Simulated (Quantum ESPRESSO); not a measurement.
**CrSe2: energy against a fixed spin moment**

How stiff is the total moment of CrSe2, and does E(M) have further minima?

Calculated with Quantum ESPRESSO 7.5; LDA; plane waves with GBRV 1.5 LDA potentials, no spin-orbit coupling.

## Step 1: Set-up

Symmetry: P-3m1, No. 164, trigonal system. Conventional cell: a = 3.528 Å, b = 3.528 Å, c = 5.773 Å, α = 90.00°, β = 90.00°, γ = 120.00°. Nearest to Cr lie 6 Se at 2.49 Å. Nearest to Se lie 3 Cr at 2.49 Å. Farther neighbours and most contacts between anions are not listed.

The cell comes from Materials Project 2023-11-01, a database of computed structures, and need not be the stable phase.

## Step 2: No moment imposed

Contents of pw.in:

```
&CONTROL
  calculation = 'scf'
  prefix = 'pwscf'
  outdir = './tmp'
  pseudo_dir = './pseudo'
  disk_io = 'nowf'
/
&SYSTEM
  ibrav = 0
  celldm(1) = 8
  nat = 3
  ntyp = 2
  ecutwfc = 40
  ecutrho = 280
  nbnd = 22
  occupations = 'smearing'
  smearing = 'fd'
  degauss = 0.00734986
  nspin = 2
  starting_magnetization(1) = 0.2143
  starting_magnetization(2) = 0
/
&ELECTRONS
  conv_thr = 6d-09
  electron_maxstep = 150
  mixing_beta = 0.3
/
ATOMIC_SPECIES
Cr     51.9961 cr_lda_v1.5.uspp.F.UPF
Se     78.9710 se_lda_v1.uspp.F.UPF
CELL_PARAMETERS alat
   0.8333847648077    0.0000000000000    0.0000000000000
  -0.4166923824039    0.7217323774408    0.0000000000000
   0.0000000000000    0.0000000000000    1.3636799600999
ATOMIC_POSITIONS crystal
Cr      0.0000000000    0.0000000000    0.0000000000
Se      0.6666666700    0.3333333300    0.7528510100
Se      0.3333333300    0.6666666700    0.2471489900
K_POINTS automatic
8 8 4 0 0 0
```

Started as:

```console
> OMP_NUM_THREADS=1 mpirun -n 2 pw.x -nk 2 -in pw.in > pw.out
```

Output:

```text
Program PWSCF v.7.5 starts

     Message from routine setup:
     using ibrav=0 with symmetry is DISCOURAGED, use correct ibrav instead

     K-points division:     npool     =       2
     Subspace diagonalization in iterative solution of the eigenvalue problem:

     G-vector sticks info
     --------------------
     sticks:   dense  smooth     PW     G-vecs:    dense   smooth      PW
     Sum         847     499    151                33233    14401    2431

     Using Slab Decomposition

     bravais-lattice index     =            0
     lattice parameter (alat)  =       8.0000  a.u.
     unit-cell volume          =     419.9564 (a.u.)^3
     number of atoms/cell      =            3
     number of atomic types    =            2
     number of electrons       =        26.00
     number of Kohn-Sham states=           22
     kinetic-energy cutoff     =      40.0000  Ry
     charge density cutoff     =     280.0000  Ry
     scf convergence threshold =      6.0E-09
     mixing beta               =       0.3000
     number of iterations used =            8  plain     mixing
     Exchange-correlation= SLA  PZ   NOGX NOGC
                           (   1   1   0   0   0   0   0)

     celldm(1)=   8.000000  celldm(2)=   0.000000  celldm(3)=   0.000000
     celldm(4)=   0.000000  celldm(5)=   0.000000  celldm(6)=   0.000000

     crystal axes: (cart. coord. in units of alat)
               a(1) = (   0.833385   0.000000   0.000000 )
               a(2) = (  -0.416692   0.721732   0.000000 )
               a(3) = (   0.000000   0.000000   1.363680 )

     reciprocal axes: (cart. coord. in units 2 pi/alat)
               b(1) = (  1.199926  0.692778 -0.000000 )
               b(2) = (  0.000000  1.385555  0.000000 )
               b(3) = (  0.000000 -0.000000  0.733310 )

     PseudoPot. # 1 for Cr read from file:
     cr_lda_v1.5.uspp.F.UPF
     Pseudo is Ultrasoft + core correction, Zval = 14.0
     Generated by new atomic code, or converted to UPF format
     Using radial grid of  857 points,  6 beta functions with:
                l(1) =   0
                l(2) =   0
                l(3) =   1
                l(4) =   1
                l(5) =   2
                l(6) =   2
     Q(r) pseudized with  8 coefficients,  rinner =    0.950   0.950   0.950
                                                       0.950   0.950

     PseudoPot. # 2 for Se read from file:
     se_lda_v1.uspp.F.UPF
     Pseudo is Ultrasoft + core correction, Zval =  6.0
     Generated by new atomic code, or converted to UPF format
     Using radial grid of  877 points,  6 beta functions with:
                l(1) =   0
                l(2) =   0
                l(3) =   1
                l(4) =   1
                l(5) =   2
                l(6) =   2
     Q(r) pseudized with  8 coefficients,  rinner =    1.300   1.300   1.300
                                                       1.300   1.300

     atomic species   valence    mass     pseudopotential
     Cr               14.00    51.99610     Cr( 1.00)
     Se                6.00    78.97100     Se( 1.00)

     Starting magnetic structure
     atomic species   magnetization
     Cr              0.214
     Se              0.000

     12 Sym. Ops., with inversion, found

   Cartesian axes

     site n.     atom                  positions (alat units)
         1        Cr     tau(   1) = (   0.0000000   0.0000000   0.0000000  )
         2        Se     tau(   2) = (   0.4166924   0.2405775   1.0266478  )
         3        Se     tau(   3) = (  -0.0000000   0.4811549   0.3370321  )

     number of k points=    35  Fermi-Dirac smearing, width (Ry)=  0.0073
                       cart. coord. in units 2pi/alat
        k(    1) = (   0.0000000   0.0000000   0.0000000), wk =   0.0039062
        k(    2) = (   0.0000000   0.0000000   0.1833275), wk =   0.0078125
        k(    3) = (   0.0000000   0.0000000  -0.3666549), wk =   0.0039062
        k(    4) = (   0.0000000   0.1731944   0.0000000), wk =   0.0234375
        k(    5) = (   0.0000000   0.1731944   0.1833275), wk =   0.0234375
        [... 30 further k-points ...]

     Dense  grid:    33233 G-vectors     FFT dimensions: (  36,  36,  60)

     Smooth grid:    14401 G-vectors     FFT dimensions: (  27,  27,  45)

     Check: negative core charge=   -0.000002
     Generating pointlists ...
     new r_m :   0.2423 (alat units)  1.9386 (a.u.) for type    1
     new r_m :   0.2423 (alat units)  1.9386 (a.u.) for type    2

     Initial potential from superposition of free atoms

     starting charge      24.9999, renormalised to      26.0000

     negative rho (up, down):  7.979E-04 5.134E-04
     Starting wfcs are   18 randomized atomic wfcs +    4 random wfcs

     Self-consistent Calculation

     iteration #  1     ecut=    40.00 Ry     beta= 0.30
     Davidson diagonalization with overlap
     ethr =  1.00E-02,  avg # of iterations =  5.2

     negative rho (up, down):  6.181E-04 8.899E-04

     total energy              =    -261.72346027 Ry
     estimated scf accuracy    <       0.83163779 Ry

     total magnetization       =     2.00 Bohr mag/cell
     absolute magnetization    =     2.34 Bohr mag/cell

     iteration #  2     ecut=    40.00 Ry     beta= 0.30
     Davidson diagonalization with overlap
     ethr =  3.20E-03,  avg # of iterations =  2.1

     negative rho (up, down):  4.226E-04 8.711E-04

     total energy              =    -261.64096378 Ry
     estimated scf accuracy    <       3.04983495 Ry

     total magnetization       =     2.07 Bohr mag/cell
     absolute magnetization    =     2.38 Bohr mag/cell

     iteration #  3     ecut=    40.00 Ry     beta= 0.30
     Davidson diagonalization with overlap
     ethr =  3.20E-03,  avg # of iterations =  1.2

     negative rho (up, down):  7.376E-05 1.165E-03

     total energy              =    -261.93045044 Ry
     estimated scf accuracy    <       0.11331825 Ry

     total magnetization       =     2.10 Bohr mag/cell
     absolute magnetization    =     2.69 Bohr mag/cell

     [... further iterations left out ...]

     iteration #  9     ecut=    40.00 Ry     beta= 0.30
     Davidson diagonalization with overlap
     ethr =  1.65E-08,  avg # of iterations =  1.3

     negative rho (up, down):  0.000E+00 1.613E-03

     total energy              =    -261.94352555 Ry
     estimated scf accuracy    <       0.00000053 Ry

     total magnetization       =     2.16 Bohr mag/cell
     absolute magnetization    =     2.93 Bohr mag/cell

     iteration # 10     ecut=    40.00 Ry     beta= 0.30
     Davidson diagonalization with overlap
     ethr =  2.02E-09,  avg # of iterations =  3.1

     negative rho (up, down):  0.000E+00 1.613E-03

     total energy              =    -261.94352579 Ry
     estimated scf accuracy    <       0.00000031 Ry

     total magnetization       =     2.16 Bohr mag/cell
     absolute magnetization    =     2.93 Bohr mag/cell

     iteration # 11     ecut=    40.00 Ry     beta= 0.30
     Davidson diagonalization with overlap
     ethr =  1.18E-09,  avg # of iterations =  1.4

     negative rho (up, down):  0.000E+00 1.614E-03

     total energy              =    -261.94352583 Ry
     estimated scf accuracy    <          8.0E-09 Ry

     total magnetization       =     2.16 Bohr mag/cell
     absolute magnetization    =     2.93 Bohr mag/cell

     iteration # 12     ecut=    40.00 Ry     beta= 0.30
     Davidson diagonalization with overlap
     ethr =  3.07E-11,  avg # of iterations =  5.8

     negative rho (up, down):  0.000E+00 1.614E-03

     Magnetic moment per site  (integrated on atomic sphere of radius R)
     atom   1 (R=0.242)  charge= 12.1003  magn=  2.3093
     atom   2 (R=0.242)  charge=  3.6741  magn= -0.1398
     atom   3 (R=0.242)  charge=  3.6741  magn= -0.1398

     End of self-consistent calculation

     [... lines left out ...]
     the Fermi energy is     7.6070 ev

!    total energy              =    -261.94352585 Ry
     estimated scf accuracy    <          3.0E-09 Ry
     smearing contrib. (-TS)   =      -0.00472793 Ry
     internal energy E=F+TS    =    -261.93879792 Ry

     The total energy is F=E-TS. E is the sum of the following terms:
     one-electron contribution =    -141.79252456 Ry
     hartree contribution      =      80.10354193 Ry
     xc contribution           =     -80.74158139 Ry
     ewald contribution        =    -119.50823391 Ry

     total magnetization       =     2.16 Bohr mag/cell
     absolute magnetization    =     2.93 Bohr mag/cell

     convergence has been achieved in  12 iterations

=------------------------------------------------------------------------------=
   JOB DONE.
=------------------------------------------------------------------------------=
```

Run time: 34 s. Hardware: 2 MPI ranks of Arm Neoverse V1, shared host; peak memory 0.27 GiB; 68 s of CPU time.

Spin moment in the atom's sphere by atom:

```tsv
atom	spin moment in the atom's sphere (μB)
Cr1	2.31
Se2	-0.14
Se3	-0.14
```

Read from the output:

| Property | Result |
| --- | --- |
| smearing term TS | 0.06433 eV |
| magnetization | 2.165 μB |
| absolute magnetization | 2.934 μB |
| final state | ferromagnetic |

## Step 3: Moment fixed at 0 μB

The two spin channels are filled to separate Fermi energies, so that the total moment meets the target. Half of the up one less the down one is the slope dE/dM.

pw.in: that of step 2 with these lines changed.

```diff
@@ -19,4 +19,5 @@
   nspin = 2
-  starting_magnetization(1) = 0.2143
+  starting_magnetization(1) = 0.0107
   starting_magnetization(2) = 0
+  tot_magnetization = 0
 /
```

Output:

```text
     [... lines left out ...]
Program PWSCF v.7.5 starts
     [... lines left out ...]
     number of atoms/cell      =            3
     [... lines left out ...]
     number of electrons       =        26.00 (up:  13.00, down:  13.00)
     number of Kohn-Sham states=           22
     kinetic-energy cutoff     =      40.0000  Ry
     charge density cutoff     =     280.0000  Ry
     scf convergence threshold =      6.0E-09
     [... lines left out ...]
     12 Sym. Ops., with inversion, found
     [... lines left out ...]
     number of k points=    35  Fermi-Dirac smearing, width (Ry)=  0.0073
     [... lines left out ...]
     iteration # 13     ecut=    40.00 Ry     beta= 0.30
     [... lines left out ...]
     Magnetic moment per site  (integrated on atomic sphere of radius R)
     atom   1 (R=0.242)  charge= 12.0932  magn=  0.0001
     atom   2 (R=0.242)  charge=  3.6573  magn= -0.0000
     atom   3 (R=0.242)  charge=  3.6573  magn= -0.0000
     [... lines left out ...]
     the spin up/dw Fermi energies are     7.8006    7.8007 ev
!    total energy              =    -261.91241269 Ry
     estimated scf accuracy    <          1.6E-09 Ry
     smearing contrib. (-TS)   =      -0.01012840 Ry
     [... lines left out ...]
     total magnetization       =    -0.00 Bohr mag/cell
     absolute magnetization    =     0.00 Bohr mag/cell
     convergence has been achieved in  13 iterations
```

Elapsed: 37 s, on 2 MPI ranks; peak memory 0.27 GiB.

Numbers from this step:

| Quantity | Value |
| --- | --- |
| magnetization | 0 μB |
| absolute magnetization | 0 μB |
| half the difference of the two Fermi energies | -0.1 meV |
| largest moment | 0 μB |

## Step 4: Moment fixed at 0.365 μB

pw.in: that of step 3 with these lines changed.

```diff
@@ -19,5 +19,5 @@
   nspin = 2
-  starting_magnetization(1) = 0.0107
+  starting_magnetization(1) = 0.0261
   starting_magnetization(2) = 0
-  tot_magnetization = 0
+  tot_magnetization = 0.365
 /
```

Output:

```text
     [... lines left out ...]
Program PWSCF v.7.5 starts
     [... lines left out ...]
     number of atoms/cell      =            3
     [... lines left out ...]
     number of electrons       =        26.00 (up:  13.18, down:  12.82)
     number of Kohn-Sham states=           22
     kinetic-energy cutoff     =      40.0000  Ry
     charge density cutoff     =     280.0000  Ry
     scf convergence threshold =      6.0E-09
     [... lines left out ...]
     12 Sym. Ops., with inversion, found
     [... lines left out ...]
     number of k points=    35  Fermi-Dirac smearing, width (Ry)=  0.0073
     [... lines left out ...]
     iteration # 16     ecut=    40.00 Ry     beta= 0.30
     [... lines left out ...]
     Magnetic moment per site  (integrated on atomic sphere of radius R)
     atom   1 (R=0.242)  charge= 12.0933  magn=  0.4726
     atom   2 (R=0.242)  charge=  3.6581  magn= -0.0489
     atom   3 (R=0.242)  charge=  3.6581  magn= -0.0489
     [... lines left out ...]
     the spin up/dw Fermi energies are     7.6954    7.9009 ev
!    total energy              =    -261.91383089 Ry
     estimated scf accuracy    <          4.2E-10 Ry
     smearing contrib. (-TS)   =      -0.00993498 Ry
     [... lines left out ...]
     total magnetization       =     0.37 Bohr mag/cell
     absolute magnetization    =     0.65 Bohr mag/cell
     convergence has been achieved in  16 iterations
```

Elapsed: 43 s, on 2 MPI ranks; peak memory 0.27 GiB.

Spin moment in the atom's sphere by atom:

```tsv
atom	spin moment in the atom's sphere (μB)
Cr1	0.473
Se2	-0.049
Se3	-0.049
```

This step gave:

| Item | Value |
| --- | --- |
| magnetization | 0.365 μB |
| absolute magnetization | 0.652 μB |
| half the difference of the two Fermi energies | -102.7 meV |

## Step 5: Moment fixed at 0.731 μB

pw.in: that of step 4 with these lines changed.

```diff
@@ -19,5 +19,5 @@
   nspin = 2
-  starting_magnetization(1) = 0.0261
+  starting_magnetization(1) = 0.0522
   starting_magnetization(2) = 0
-  tot_magnetization = 0.365
+  tot_magnetization = 0.731
 /
```

Output:

```text
     [... lines left out ...]
Program PWSCF v.7.5 starts
     [... lines left out ...]
     number of atoms/cell      =            3
     [... lines left out ...]
     number of electrons       =        26.00 (up:  13.37, down:  12.63)
     number of Kohn-Sham states=           22
     kinetic-energy cutoff     =      40.0000  Ry
     charge density cutoff     =     280.0000  Ry
     scf convergence threshold =      6.0E-09
     [... lines left out ...]
     12 Sym. Ops., with inversion, found
     [... lines left out ...]
     number of k points=    35  Fermi-Dirac smearing, width (Ry)=  0.0073
     [... lines left out ...]
     iteration # 13     ecut=    40.00 Ry     beta= 0.30
     [... lines left out ...]
     Magnetic moment per site  (integrated on atomic sphere of radius R)
     atom   1 (R=0.242)  charge= 12.0938  magn=  0.9243
     atom   2 (R=0.242)  charge=  3.6602  magn= -0.0919
     atom   3 (R=0.242)  charge=  3.6602  magn= -0.0919
     [... lines left out ...]
     the spin up/dw Fermi energies are     7.6153    7.9895 ev
!    total energy              =    -261.91777123 Ry
     estimated scf accuracy    <          1.8E-09 Ry
     smearing contrib. (-TS)   =      -0.00970911 Ry
     [... lines left out ...]
     total magnetization       =     0.73 Bohr mag/cell
     absolute magnetization    =     1.27 Bohr mag/cell
     convergence has been achieved in  13 iterations
```

Elapsed: 36 s, on 2 MPI ranks; peak memory 0.27 GiB; 72 s of CPU time.

Numbers from this step:

* magnetization: 0.731 μB
* absolute magnetization: 1.266 μB
* half the difference of the two Fermi energies: -187.1 meV
* largest moment: 0.9243 μB

## Step 6: E(M)

The runs not shown differ in the target, the start and the number of states alone. The point at 2.16 μB is the free run, entered with slope zero.

Energy over the lowest against total spin moment:

```tsv
total spin moment (μB a cell)	energy over the lowest (meV a cell)
0.00	423
0.36	404
0.73	350
1.10	270
1.46	170
1.83	64.2
2.16	0
2.19	0.464
2.56	63.7
2.92	213
```

dE/dM against total spin moment:

```tsv
total spin moment (μB a cell)	dE/dM (meV/μB)
0.00	-0.0753
0.36	-103
0.73	-187
1.10	-252
1.46	-290
1.83	-271
2.16	0
2.19	32.9
2.56	296
2.92	504
```

Table of largest site moment by total spin moment:

```tsv
total spin moment (μB a cell)	largest site moment (μB)
0.00	1.2e-4
0.36	0.473
0.73	0.924
1.10	1.35
1.46	1.73
1.83	2.08
2.16	2.31
2.19	2.32
2.56	2.44
2.92	2.55
```

## Step 7: Summary of results

| Item | Value |
| --- | --- |
| moment of the free run | 2.16 μB a cell |
| energy at zero total moment | 423 meV a cell over the lowest |
| ΔE/ΔM² from the lowest point to 2.56 and to 1.83 μB | 414 and 563 meV/μB² |

At zero total moment the site moments vanish, so the 423 meV a cell is the energy of forming them. The points show one minimum alone. The cell holds one seeded atom, so opposed orders, which may lie lower, cannot form in it. Energies are free energies at an electronic temperature of 1160 K, which lowers moments and differences where the moments are itinerant.

[Logs and program files are shortened in this print: banners, set-up blocks, solver, clock and traceback lines can be left out without a mark of their own.]

[Logs are printed without paths, hosts, clocks, repeated set-up lines and the standing remarks that a program may print on its own settings, such as how far it seeks lower states.]

[Hosts, paths, dates, database ids (printed as entryN), source tags and the programs' standing remarks are cut or masked in the printed files.]

[Where a cell is said to come from a database of computed structures, the database is the Materials Project.]
